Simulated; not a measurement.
## NaCl (Halite): G0W0 against the exchange fraction of its start

Aim: G0W0 for NaCl (Halite) as the exact-exchange fraction of the start is raised.

Main program and level: unnamed code; G0W0 on a series of starts, plane waves, PAW.

## Step 1: The starting structure

It takes space group Fm-3m (No. 225, cubic). The conventional cell has a = 5.640 Å, b = 5.640 Å, c = 5.640 Å, α = 90.00°, β = 90.00°, γ = 90.00°. Nearest to Na lie 6 Cl at 2.82 Å. Cl has 6 Na at 2.82 Å nearest. Farther neighbours and most contacts between anions are not listed.

The cell and positions come from the Crystallography Open Database and are kept as given unless a step says otherwise.

## Step 2: Start PBE

G0W0 replaces the xc potential by the self-energy, built once from these orbitals. Only a window of levels is corrected, while the sums run over the empty bands that the input names. This step takes PAW set soft_1 files.

This step: G0W0 on PBE, plane waves, PAW; PAW set soft_1.

The input, input.yaml:

```yaml
crystal:
  lattice:
    - [0.0, 2.82005, 2.82005]
    - [2.82005, 0.0, 2.82005]
    - [2.82005, 2.82005, 0.0]
  atoms:
    - { symbol: Na, position: [0.0, 0.0, 0.0] }
    - { symbol: Cl, position: [0.5, 0.5, 0.5] }
kpoints:
  mp_grid: { grid: [6, 6, 6] }
hamiltonian:
  xc: pbe
  pseudopotentials: { kind: paw, paw: { folder: soft_1 } }
scf:
  occupations: { method: fixed }
gw:
  n_empty_bands: 187
  ecut_chi: 150.0
  qp_bands: [v2, c2]
  qp_kpoints: band_edges
  screening: { model: contour_deformation }
```

Started as:

```console
> dft run input.yaml --threads 4 --pin off --max-ram 138240MiB --backend cuda --events-out ev --progress --plain --runs-dir out --devices 1 --max-vram 26GiB
```

Numbers of over 12 decimals in the logs are rounded to 6 here.

The log of the run:

```text
GPUs: using 1 of 1 available (devices: 1).
Engine: dft, x86_64-unknown-linux-gnu
Pseudopotentials: kind: paw
Pseudopotential: Na, paw, valence charge 9, recommended cutoff 420 eV (normal), soft_1/Na.paw
Pseudopotential: Cl, paw, valence charge 7, recommended cutoff 420 eV (normal), soft_1/Cl.paw
Functional definition: PBE
  parameter kappa = 0.804
  parameter beta = 0.066725
  exchange = pbe_x(kappa = kappa, mu = beta*pi^2/3)
  correlation = pbe_c(beta = beta)
device memory: the entry about to start is reckoned to put 0.4 GiB on a device that reports 74.2 GiB free (of which the cap on the GPU budget leaves the run 26.0 GiB)
GPU FFT provider: cuFFT
GPU libraries: cuBLAS 13.8.2, cuFFT 12.4.0, cuSOLVER 12.3.4
Crystal: 2 atoms, lattice volume = 44.854 Å³
Basis set: ecut = 420 eV, 893 PW (Γ)
Bands: 12, of which v1, the nominal top of the filled ones, is band 8 counted from 1 (7 counted from 0)
Symmetry: 48 space group operations
Space group: Fm-3m (ITA 225), of the structure as read, at distance tolerance 3.6e-5 Å
k-points: 16 of 216
Non-local potential: Na, projectors of the file, l = 0: 3, l = 1: 2, l = 2: 1
Non-local potential: Cl, projectors of the file, l = 0: 2, l = 1: 2, l = 2: 1
PAW form: soft (Blöchl's): semilocal exchange-correlation on the pseudo side does not see the compensation charge
PAW one-centre angular grid: Na, 110 points (default); XC on 64 Gauss nodes
PAW one-centre angular grid: Cl, 110 points (default); XC on 64 Gauss nodes
Initial density: superposition of atomic densities (chi_scale 0.1, normalization cell, long waves kept (reshape's long-wave potential 0.00 eV rms))
Initial wavefunctions: pseudopotential atomic-orbital guess
GPU buffer pool allocated for 19683 grid points (all kernels)
GPU transforms: local potential and band sums: pruned to the plane-wave sphere, on 25×27×27
Functional: x = pbe(κ = 0.804, μ = 0.219515), c = pbe(β = 0.066725)
SCF iter   1: F=—  HF=-2570.519448 eV  |F-HF|=—  |Δ(HF+E_count)|=         —  Δρ=7.36e-2  dr2=1.94e0  ethr=3.10e-3  ⟨swp⟩=4.6  Hψ=1123  notcnv=0  defer=28
preconditioner: auto → none  [insulator: Δε(μ)=3.965 eV  Ē_g=12.726 eV  n_scr=14 (ndim 8)  ℏωp=15.7 eV  f_vac=0.000  ε∞_Penn≈2.5]
SCF iter   2: F=—  HF=-2569.577050 eV  |F-HF|=—  |Δ(HF+E_count)|=   9.42e-1  Δρ=1.47e-2  dr2=1.15e-1  ethr=3.10e-3  ⟨swp⟩=3.0  Hψ=559  notcnv=0  defer=18
SCF iter   3: F=—  HF=-2569.551955 eV  |F-HF|=—  |Δ(HF+E_count)|=   2.51e-2  Δρ=5.42e-3  dr2=1.21e-2  ethr=7.16e-4  ⟨swp⟩=3.0  Hψ=339  notcnv=0  defer=30
SCF iter   4: F=—  HF=-2569.552780 eV  |F-HF|=—  |Δ(HF+E_count)|=   8.24e-4  Δρ=1.26e-3  dr2=1.07e-3  ethr=7.57e-5  ⟨swp⟩=2.8  Hψ=374  notcnv=0  defer=30
SCF iter   5: F=—  HF=-2569.553030 eV  |F-HF|=—  |Δ(HF+E_count)|=   2.51e-4  Δρ=2.24e-4  dr2=1.72e-5  ethr=6.69e-6  ⟨swp⟩=2.0  Hψ=290  notcnv=0  defer=30
SCF iter   6: F=—  HF=-2569.553062 eV  |F-HF|=—  |Δ(HF+E_count)|=   3.15e-5  Δρ=3.24e-5  dr2=2.97e-7  ethr=1.07e-7  ⟨swp⟩=2.0  Hψ=354  notcnv=0  defer=30
SCF iter   7: F=-2569.553062 eV  HF=-2569.553062 eV  |F-HF|=3.03e-9  |Δ(HF+E_count)|=   1.38e-7  Δρ=2.85e-6  dr2=1.48e-9  ethr=6.25e-10  ⟨swp⟩=6.7  Hψ=991  notcnv=0
SCF 1 converged in 7 iterations: F = -2569.553062 eV  dr2 = 1.48e-9
[...]
device memory: the entry about to start is reckoned to put 0.5 GiB on a device that reports 74.2 GiB free (of which the cap on the GPU budget leaves the run 26.0 GiB)
NSCF: frozen V_eff on 16 k-points, pencils in batches of 32, up to order 48
[...]
device memory: the entry about to start is reckoned to put 3.7 GiB on a device that reports 74.2 GiB free (of which the cap on the GPU budget leaves the run 26.0 GiB)
NSCF: frozen V_eff on 16 k-points
G₀W₀ screening: q 1/16
[... further progress lines ...]
device memory: the entry about to start is reckoned to put 0.3 GiB on a device that reports 69.8 GiB free (of which the cap on the GPU budget leaves the run 26.0 GiB)
NSCF: frozen V_eff on 1 k-points
device memory: the entry about to start is reckoned to put 0.3 GiB on a device that reports 72.5 GiB free (of which the cap on the GPU budget leaves the run 26.0 GiB)
NSCF: frozen V_eff on 1 k-points
SCF converged after 7 iterations
Free energy (F): -2569.553062 eV
Harris-Foulkes:  -2569.553062 eV  (|F-HF|=3.03e-9)
Internal energy: -2569.553062 eV  (E = F + TS)
E sigma→0 (E₀):  -2569.553062 eV
Fermi energy:    1.045392 eV
--- Per-component energies (eV) ---
  E_band       = -235.611352
  E_kinetic    = 267.209633
  E_local      = -1678.843614  (includes V_loc(G=0)·N_el)
  E_nonlocal   = 309.502332
  E_hartree    = 566.740180
  E_xc         = -145.559367
  E_vxc        = -165.451939  (∫ρ·V_xc dr)
  E_paw        = -952.465275  (= ΣΔE_a)
  E_vpaw       = -101.508853  (= ΣTr[D̂ρ^β])
  E_aug_tail   = 0.000100  (compensation charges beyond the density's cutoff)
  E_ewald      = -936.137051
  E_smearing   = -0.000000  (= −TS)
  E_closure    = -0.000000  (closes the sum)
  Σ components = -2569.553062   (vs F -2569.553062, Δ=0.00e0)
--- Band table (eV; the first three rows and the last of 16) ---
  k-point 0: bands = [... 4 lower, -11.6113, 1.0454, 1.0454, 1.0454, 6.1533, 12.0787, 12.0787, 12.0787]
  k-point 1: bands = [... 4 lower, -11.5314, 0.4461, 0.9766, 0.9766, 6.9654, 11.3201, 12.3548, 12.3548]
  k-point 2: bands = [... 4 lower, -11.3647, -0.4825, 0.8454, 0.8454, 8.0853, 11.1060, 12.1612, 12.1612]
  k-point 15: bands = [... 4 lower, -11.2172, -0.3872, 0.1367, 0.3322, 9.4045, 9.9091, 11.5288, 13.0588]
--- G₀W₀: contour deformation, 6 samples at zero and on the imaginary axis and 3 off it, 216 q-points, 187 empty bands' worth ---
  eigenvalues of the whole cell's RPA ε∞ on this k-mesh (on a slab, of 1 + 4πα/V) = 2.3370, 2.3370, 2.3370; static W/v taken at q = 0 is 0.427895
  gw.qp_kpoints: band_edges: 13 of 16 stored k-points solved, in 1 pass; an edge of the gap read off the rows below is read off those points alone
    valence top: of the k-points left out ik 10 came nearest to being solved in a further pass, in band 8 (counted from 1, as in the quasiparticle table): it holds the edge there only if its correction is more favourable than any solved in that band by at least 0.517 eV; those differ by 0.097 eV
    conduction bottom: of the k-points left out ik 10 came nearest to being solved in a further pass, in band 9 (counted from 1, as in the quasiparticle table): it holds the edge there only if its correction is more favourable than any solved in that band by at least 2.856 eV; those differ by 0.349 eV
    ik  band        ε_KS         Σx   Σc(E_QP)       V_xc       Z   E_QP_lin       E_QP  E_QP is
     0     7      1.0454   -21.1175     2.3483   -16.7843  0.7981    -0.9856    -0.9396  root
     0     8      1.0454   -21.1175     2.3483   -16.7843  0.7981    -0.9856    -0.9396  root
     0     9      6.1533    -5.2715    -3.1647    -9.2288  0.8594     6.9504     6.9460  root
     0    10     12.0787    -3.6819    -3.5941    -8.4549  0.8450    13.2719    13.2576  root
     1     7      0.9766   -21.0224     2.3654   -16.6590  0.7978    -1.0686    -1.0214  root
     1     8      0.9766   -21.0224     2.3654   -16.6590  0.7978    -1.0686    -1.0214  root
     1     9      6.9654    -5.8813    -3.2164    -9.9473  0.8536     7.8204     7.8151  root
     1    10     11.3201    -3.7296    -3.5168    -8.2871  0.8451    12.3718    12.3608  root
     2     7      0.8454   -20.8531     2.3992   -16.4315  0.7971    -1.2266    -1.1770  root
     2     8      0.8454   -20.8531     2.3992   -16.4315  0.7971    -1.2266    -1.1770  root
     2     9      8.0853    -5.1091    -3.2593    -9.2526  0.8530     8.9756     8.9694  root
     2    10     11.1060    -5.4726    -3.7057   -10.2734  0.8323    12.2151    12.2011  root
     3     7      0.7826   -20.7769     2.4155   -16.3277  0.7967    -1.3019    -1.2511  root
     3     8      0.7826   -20.7769     2.4155   -16.3277  0.7967    -1.3019    -1.2511  root
[...]
12    10      9.0935    -3.1220    -3.1644    -7.1340  0.8586     9.9469     9.9412  root
    13     7      0.3035   -20.2016     2.5175   -15.5864  0.7955    -1.8528    -1.7943  root
    13     8      0.6234   -20.5772     2.4458   -16.0774  0.7964    -1.4838    -1.4306  root
    13     9      9.4006    -5.8862    -3.5026   -10.4726  0.8436    10.4954    10.4845  root
    13    10     10.2021    -4.0071    -3.3684    -8.3234  0.8481    11.1582    11.1500  root
```

It took 13 s on 1 × NVIDIA H100 80GB HBM3 (shared by 3 runs) with 4 threads of AMD EPYC 7R13 (Zen 3), shared host; peak memory 1.1 GiB; 15 s of CPU time.

Reading the cycles: dr2 is the Hartree energy of the density residual (eV), the measure of convergence; HF is the Harris–Foulkes estimate of the energy, which meets the free energy F at convergence.

This step gave:

- bands summed: 195
- RPA ε∞ on this mesh (eigenvalues): 2.337, 2.337, 2.337
- plane waves in the screening matrix: 169
- q-points in the mesh: 216
- G0W0 gap on the mesh: 7.886 eV
- k of the valence top: 0, 0, 0
- k of the conduction bottom: 0, 0, 0
- starting gap on the mesh: 5.108 eV
- Z at the valence top: 0.7981
- Z at the conduction bottom: 0.8594
- least direct G0W0 gap on the computed points: 7.886 eV

The gap on the mesh goes from 5.11 eV to 7.89 eV, a correction of +2.78 eV. Between the two edge states, bare exchange in place of the xc potential would open the gap by 8.29 eV, and correlation takes back 5.51 eV.

## Step 3: Start PBE with 20 % exact exchange

The share of exact exchange in the start is moved, to follow start and result together. These starts are built on PBE, whatever the semilocal base run was.

This step: G0W0 on PBE (exact-exchange fraction 0.2), plane waves, PAW; PAW set soft_1.

input.yaml, as its differences from that of step 2:

```diff
@@ -11,3 +11,3 @@
 hamiltonian:
-  xc: pbe
+  xc: { exchange: pbe, correlation: pbe, exx: { coeff: 0.2 } }
   pseudopotentials: { kind: paw, paw: { folder: soft_1 } }
```

The log of the run:

```text
GPUs: using 1 of 1 available (devices: 1).
[...]
davidson cushion auto → on  (no smearing: the cushion is to keep the highest requested band from converging to the state above it; pin scf.eigensolver.cushion to override)
[...]
GPU FFT provider: cuFFT
GPU libraries: cuBLAS 13.8.2, cuFFT 12.4.0, cuSOLVER 12.3.4
Crystal: 2 atoms, lattice volume = 44.854 Å³
Basis set: ecut = 420 eV, 893 PW (Γ)
Bands: 12, of which v1, the nominal top of the filled ones, is band 8 counted from 1 (7 counted from 0)
Symmetry: 48 space group operations
[...]
k-points: 16 of 216
[...]
GPU buffer pool allocated for 19683 grid points (all kernels)
[...]
SCF iter   1: F=—  HF=-2570.496792 eV  |F-HF|=—  |Δ(HF+E_count)|=         —  Δρ=7.44e-2  dr2=1.95e0  ethr=1.00e-1  ⟨swp⟩=6.1  Hψ=686  notcnv=0
[...]
0     7     -0.0645   -21.1097     1.9233   -17.8680  0.8300    -1.3958    -1.3829  root
     0     8     -0.0645   -21.1097     1.9233   -17.8680  0.8300    -1.3958    -1.3829  root
     0     9      6.7137    -5.0973    -2.9482    -8.5563  0.8813     7.2258     7.2245  root
     0    10     12.7914    -3.5671    -3.2435    -7.5893  0.8715    13.5741    13.5702  root
     1     7     -0.1392   -21.0171     1.9355   -17.7530  0.8297    -1.4810    -1.4677  root
     1     8     -0.1392   -21.0171     1.9355   -17.7530  0.8297    -1.4810    -1.4677  root
     1     9      7.5460    -5.6060    -2.9924    -9.1505  0.8769     8.0996     8.0980  root
     1    10     11.9813    -3.5795    -3.1890    -7.4430  0.8713    12.6587    12.6557  root
[...]
13     7     -0.8606   -20.2338     2.0486   -16.7785  0.8283    -2.2836    -2.2673  root
    13     8     -0.5184   -20.5899     1.9943   -17.2225  0.8288    -1.9064    -1.8915  root
    13     9     10.0835    -5.6408    -3.2032    -9.5552  0.8690    10.7979    10.7947  root
    13    10     10.8093    -3.8387    -3.0723    -7.5279  0.8733    11.4285    11.4262  root
[key lines of the parts left out:]
Free energy (F): -2570.593965 eV
Fermi energy:    -0.064496 eV
```

Run time: 25 s. Hardware: 1 × NVIDIA H100 80GB HBM3 (shared by 3 runs) with 4 threads; peak memory 1.3 GiB; 29 s of CPU time.

Numbers from this step:

```
bands summed                                 : 195
RPA ε∞ on this mesh (eigenvalues)            : 2.104, 2.104, 2.104
plane waves in the screening matrix          : 169
q-points in the mesh                         : 216
G0W0 gap on the mesh                         : 8.607 eV
k of the valence top                         : 0, 0, 0
k of the conduction bottom                   : 0, 0, 0
starting gap on the mesh                     : 6.778 eV
Z at the valence top                         : 0.8300
Z at the conduction bottom                   : 0.8813
least direct G0W0 gap on the computed points : 8.607 eV
```

Against the run with 6×6×6 mesh, 187 empty bands, screening to 150 eV, PAW set soft_1 files on PBE, the gap moves by +0.72 eV, while the start moved by +1.67 eV.

## Step 4: Start PBE with 30 % exact exchange

This step: G0W0 on PBE (exact-exchange fraction 0.3), plane waves, PAW; PAW set soft_1.

input.yaml, as its differences from that of step 3:

```diff
@@ -11,3 +11,3 @@
 hamiltonian:
-  xc: { exchange: pbe, correlation: pbe, exx: { coeff: 0.2 } }
+  xc: { exchange: pbe, correlation: pbe, exx: { coeff: 0.3 } }
   pseudopotentials: { kind: paw, paw: { folder: soft_1 } }
```

The log of the run:

```text
GPUs: using 1 of 1 available (devices: 1).
[...]
GPU FFT provider: cuFFT
GPU libraries: cuBLAS 13.8.2, cuFFT 12.4.0, cuSOLVER 12.3.4
Crystal: 2 atoms, lattice volume = 44.854 Å³
Basis set: ecut = 420 eV, 893 PW (Γ)
Bands: 12, of which v1, the nominal top of the filled ones, is band 8 counted from 1 (7 counted from 0)
Symmetry: 48 space group operations
[...]
k-points: 16 of 216
[...]
1     9      7.8404    -5.4834    -2.8903    -8.7582  0.8863     8.2256     8.2248  root
     1    10     12.3074    -3.5086    -3.0499    -7.0349  0.8818    12.7851    12.7838  root
[...]
13     7     -1.4479   -20.2485     1.8617   -17.3792  0.8417    -2.4623    -2.4555  root
    13     8     -1.0955   -20.5957     1.8135   -17.8013  0.8421    -2.0825    -2.0763  root
    13     9     10.4233    -5.5263    -3.0733    -9.1068  0.8792    10.9317    10.9304  root
    13    10     11.1096    -3.7605    -2.9448    -7.1433  0.8834    11.5486    11.5476  root
[key lines of the parts left out:]
Free energy (F): -2571.126908 eV
Fermi energy:    -0.627121 eV
```

It took 30 s on 1 × NVIDIA H100 80GB HBM3 (shared by 3 runs) with 4 threads; peak memory 1.3 GiB; 33 s of CPU time.

Numbers from this step:

* bands summed: 195
* RPA ε∞ on this mesh (eigenvalues): 2.016, 2.016, 2.016
* plane waves in the screening matrix: 169
* G0W0 gap on the mesh: 8.914 eV
* k of the valence top: 0, 0, 0
* k of the conduction bottom: 0, 0, 0
* starting gap on the mesh: 7.627 eV
* least direct G0W0 gap on the computed points: 8.914 eV

Against the run with 6×6×6 mesh, 187 empty bands, screening to 150 eV, PAW set soft_1 files on PBE with 20 % exact exchange, the gap moves by +0.31 eV, while the start moved by +0.85 eV.

## Step 5: Start PBE with 35 % exact exchange

This step: G0W0 on PBE (exact-exchange fraction 0.35), plane waves, PAW; PAW set soft_1.

input.yaml, as its differences from that of step 4:

```diff
@@ -11,3 +11,3 @@
 hamiltonian:
-  xc: { exchange: pbe, correlation: pbe, exx: { coeff: 0.3 } }
+  xc: { exchange: pbe, correlation: pbe, exx: { coeff: 0.35 } }
   pseudopotentials: { kind: paw, paw: { folder: soft_1 } }
```

The log of the run:

```text
GPUs: using 1 of 1 available (devices: 1).
[...]
GPU FFT provider: cuFFT
GPU libraries: cuBLAS 13.8.2, cuFFT 12.4.0, cuSOLVER 12.3.4
Crystal: 2 atoms, lattice volume = 44.854 Å³
Basis set: ecut = 420 eV, 893 PW (Γ)
Bands: 12, of which v1, the nominal top of the filled ones, is band 8 counted from 1 (7 counted from 0)
Symmetry: 48 space group operations
[...]
k-points: 16 of 216
[...]
1     9      7.9884    -5.4252    -2.8416    -8.5638  0.8906     8.2857     8.2853  root
     1    10     12.4694    -3.4742    -2.9853    -6.8341  0.8865    12.8448    12.8441  root
[...]
13     7     -1.7426   -20.2555     1.7776   -17.6804  0.8478    -2.5440    -2.5402  root
    13     8     -1.3853   -20.5983     1.7319   -18.0921  0.8481    -2.1632    -2.1596  root
    13     9     10.5926    -5.4710    -3.0126    -8.8853  0.8839    10.9951    10.9944  root
    13    10     11.2589    -3.7227    -2.8852    -6.9540  0.8880    11.6055    11.6049  root
[key lines of the parts left out:]
Free energy (F): -2571.396334 eV
Fermi energy:    -0.910061 eV
```

Elapsed: 28 s, on 1 × NVIDIA H100 80GB HBM3 (shared by 3 runs) with 4 threads; peak memory 1.3 GiB; 34 s of CPU time.

This step gave:

| Quantity | Value |
| --- | --- |
| bands summed | 195 |
| RPA ε∞ on this mesh (eigenvalues) | 1.977, 1.977, 1.977 |
| plane waves in the screening matrix | 169 |
| G0W0 gap on the mesh | 9.056 eV |
| k of the valence top | 0, 0, 0 |
| k of the conduction bottom | 0, 0, 0 |
| starting gap on the mesh | 8.054 eV |
| least direct G0W0 gap on the computed points | 9.056 eV |

Against the run with 6×6×6 mesh, 187 empty bands, screening to 150 eV, PAW set soft_1 files on PBE with 30 % exact exchange, the gap moves by +0.14 eV, while the start moved by +0.43 eV.

## Step 6: Start PBE with 75 % exact exchange

This step: G0W0 on PBE (exact-exchange fraction 0.75), plane waves, PAW; PAW set soft_1.

input.yaml, as its differences from that of step 5:

```diff
@@ -11,3 +11,3 @@
 hamiltonian:
-  xc: { exchange: pbe, correlation: pbe, exx: { coeff: 0.35 } }
+  xc: { exchange: pbe, correlation: pbe, exx: { coeff: 0.75 } }
   pseudopotentials: { kind: paw, paw: { folder: soft_1 } }
```

The log of the run:

```text
GPUs: using 1 of 1 available (devices: 1).
[...]
GPU FFT provider: cuFFT
GPU libraries: cuBLAS 13.8.2, cuFFT 12.4.0, cuSOLVER 12.3.4
Crystal: 2 atoms, lattice volume = 44.854 Å³
Basis set: ecut = 420 eV, 893 PW (Γ)
Bands: 12, of which v1, the nominal top of the filled ones, is band 8 counted from 1 (7 counted from 0)
Symmetry: 48 space group operations
[...]
k-points: 16 of 216
[...]
1     9      9.1854    -5.0158    -2.4996    -7.0423  0.9173     8.7129     8.7122  root
     1    10     13.7442    -3.2193    -2.5587    -5.2953  0.9154    13.2621    13.2614  root
[...]
12     7     -3.9603   -20.5301     1.2578   -20.3408  0.8857    -2.8954    -2.8918  root
    12     8     -3.9603   -20.5301     1.2578   -20.3408  0.8857    -2.8954    -2.8918  root
    12     9     11.0940    -4.1807    -2.4704    -6.2018  0.9206    10.6452    10.6446  root
    12    10     11.1273    -2.7717    -2.3746    -4.7522  0.9212    10.7337    10.7332  root
[key lines of the parts left out:]
Free energy (F): -2573.617429 eV
Fermi energy:    -3.208531 eV
```

The job ended after 28 s (1 × NVIDIA H100 80GB HBM3 (shared by 3 runs) with 4 threads; peak memory 1.3 GiB).

This step gave:

```
bands summed                                 : 195
RPA ε∞ on this mesh (eigenvalues)            : 1.748, 1.748, 1.748
plane waves in the screening matrix          : 169
G0W0 gap on the mesh                         : 9.993 eV
k of the valence top                         : 0, 0, 0
k of the conduction bottom                   : 0, 0, 0
starting gap on the mesh                     : 11.53 eV
least direct G0W0 gap on the computed points : 9.993 eV
```

Against the run with 6×6×6 mesh, 187 empty bands, screening to 150 eV, PAW set soft_1 files on PBE with 35 % exact exchange, the gap moves by +0.94 eV, while the start moved by +3.47 eV.

[end of part 1 of 2]

[Paths, hosts, dates, memory and timing lines, banners, echoed tables and standing remarks are left out of the program output.]

[Logs are printed without paths, hosts, clocks, repeated set-up lines and the standing remarks that a program may print on its own settings, such as how far it seeks lower states.]

[Runs of the session that timed out or met a known fault of the program may be left out.]

[Cells called generated may have been cut or substituted from an entry of the Crystallography Open Database or the Materials Project.]

[Hosts, paths, dates, database ids (printed as entryN), source tags and the programs' standing remarks are cut or masked in the printed files.]
